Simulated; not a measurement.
Two G0W0 runs on Bi2WO6 (Aea2).

```yaml
crystal:
  lattice:
    - [5.48711, 0.00000, 0.00000]
    - [0.00000, 8.27625, 2.74669]
    - [0.00000, -8.27625, 2.74669]
  atoms:
    - { symbol: Bi, position: [0.02363, 0.71236, 0.36571] }
    - { symbol: Bi, position: [0.97637, 0.36571, 0.71236] }
    - { symbol: Bi, position: [0.47637, 0.21236, 0.86571] }
    - { symbol: Bi, position: [0.52363, 0.86571, 0.21236] }
    - { symbol: W, position: [0.50000, 0.50633, 0.50633] }
    - { symbol: W, position: [0.00000, 0.00633, 0.00633] }
    - { symbol: O, position: [0.41904, 0.54322, 0.32794] }
    - { symbol: O, position: [0.58096, 0.32794, 0.54322] }
    - { symbol: O, position: [0.08096, 0.04322, 0.82794] }
    - { symbol: O, position: [0.91904, 0.82794, 0.04322] }
    - { symbol: O, position: [0.24443, 0.19599, 0.23919] }
    - { symbol: O, position: [0.75557, 0.23919, 0.19599] }
    - { symbol: O, position: [0.76224, 0.00909, 0.51017] }
    - { symbol: O, position: [0.23776, 0.51017, 0.00909] }
    - { symbol: O, position: [0.73776, 0.50909, 0.01017] }
    - { symbol: O, position: [0.26224, 0.01017, 0.50909] }
    - { symbol: O, position: [0.74443, 0.73919, 0.69599] }
    - { symbol: O, position: [0.25557, 0.69599, 0.73919] }
```

The cell and positions are those that the Materials Project relaxed with its own functionals (PBE, PBE+U or r2SCAN), kept fixed. Spin-orbit coupling is left out unless a run names it.

The first (start r2SCAN, 4×4×4 mesh, 744 empty bands, screening to 120 eV, hard PAW files; 1 × NVIDIA GB200 with 32 threads of Arm Neoverse V2, shared host) gave, on its mesh: starting gap 2.27 eV, G0W0 gap 3.20 eV, RPA ε∞ (mean) 5.38, 3.9 min.

Question: The second changes empty bands from 744 to 1483 and screening cutoff (eV) from 120.0 to 190.0. What does it give?

It gave: starting gap 2.27 eV, G0W0 gap 3.24 eV, RPA ε∞ (mean) 5.35, 9.5 min. The G0W0 gap moves by +0.03 eV, +0.00 eV from the start and +0.03 eV from the correction. Σc changes by −0.25 eV at the valence top and −0.21 eV at the conduction bottom, and Σx − Vxc between them by +0.00 eV.

Limits: not at the basis limit; no spin-orbit coupling.

[Paths, hosts, dates, memory and timing lines, banners, echoed tables and standing remarks are left out of the program output.]

[Logs are printed without paths, hosts, clocks, repeated set-up lines and the standing remarks that a program may print on its own settings, such as how far it seeks lower states.]

[Runs of the session that timed out or met a known fault of the program may be left out.]

[Cells called generated may have been cut or substituted from an entry of the Crystallography Open Database or the Materials Project.]

[Hosts, paths, dates, database ids (printed as entryN), source tags and the programs' standing remarks are cut or masked in the printed files.]
